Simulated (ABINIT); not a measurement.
SiC (F-43m), treated twice.

```cif
data_structure
_symmetry_space_group_name_H-M 'P 1'
_symmetry_Int_Tables_number 1
_cell_length_a 3.0816
_cell_length_b 3.0816
_cell_length_c 3.0816
_cell_angle_alpha 60.000
_cell_angle_beta 60.000
_cell_angle_gamma 60.000
_cell_volume 20.69
loop_
_atom_site_label
_atom_site_type_symbol
_atom_site_fract_x
_atom_site_fract_y
_atom_site_fract_z
_atom_site_occupancy
Si1 Si 0.00000 0.00000 0.00000 1
C2 C 0.25000 0.25000 0.25000 1
```

The cell and positions come from the Crystallography Open Database and are kept as given unless a step says otherwise.

The first (ABINIT, G0W0 on PBE, norm-conserving files, 6×6×6 mesh, 157 bands, screening to 359.2 eV, Godby-Needs plasmon pole) moved the gap on the mesh from 1.36 eV to 2.13 eV.

Q: What gap does the second give (ABINIT, evGW0 on PBE, norm-conserving files, 6×6×6 mesh, 157 bands, screening to 359.2 eV, Godby-Needs plasmon pole, carried to self-consistency)?

2.26 eV, that is +0.13 eV from the first. Updating the levels in G widens the gap a little.

Wall times in the study that this comes from, which may hold more runs than are used here (ABINIT, PBE, SiC, 2 atoms, cutoff 37 Ha), all on 8 MPI ranks of Arm Neoverse V2, shared host:

| run | k-mesh | bands | screening cutoff | frequencies | runs | wall time |
| --- | --- | --- | --- | --- | --- | --- |
| SCF | 8×8×8 | – | – | – | 1 | 2.6 s |
| states at fixed density | 6×6×6 | 165 | – | – | 1 | 6.8 s |
| screening | 6×6×6 | 157 | 13.2 Ha | plasmon pole | 1 | 39 s |
| G0W0 self-energy | 6×6×6 | 157 | 13.2 Ha | plasmon pole | 1 | 34 s |
| evGW0 self-energy, one cycle | 6×6×6 | 157 | 13.2 Ha | plasmon pole | 3 | 14 min each |

Each time is that of one step. Some steps read the files of earlier runs, which need not all be listed here.

[Paths, hosts, dates, memory and timing lines, banners, echoed tables and standing remarks are left out of the program output.]

[Logs are printed without paths, hosts, clocks, repeated set-up lines and the standing remarks that a program may print on its own settings, such as how far it seeks lower states.]

[Runs of the session that timed out or met a known fault of the program may be left out.]

[Hosts, paths, dates, database ids (printed as entryN), source tags and the programs' standing remarks are cut or masked in the printed files.]

[G0W0 gaps are taken among the corrected bands and points alone; a level outside them can change the order at an edge.]

[Where the unnamed code stands beside ABINIT at settings called matched, ABINIT's density can come from a denser mesh and the files from another edition; pairs whose starting gaps differed by over 0.03 eV were left out, so agreement reads better than it is.]
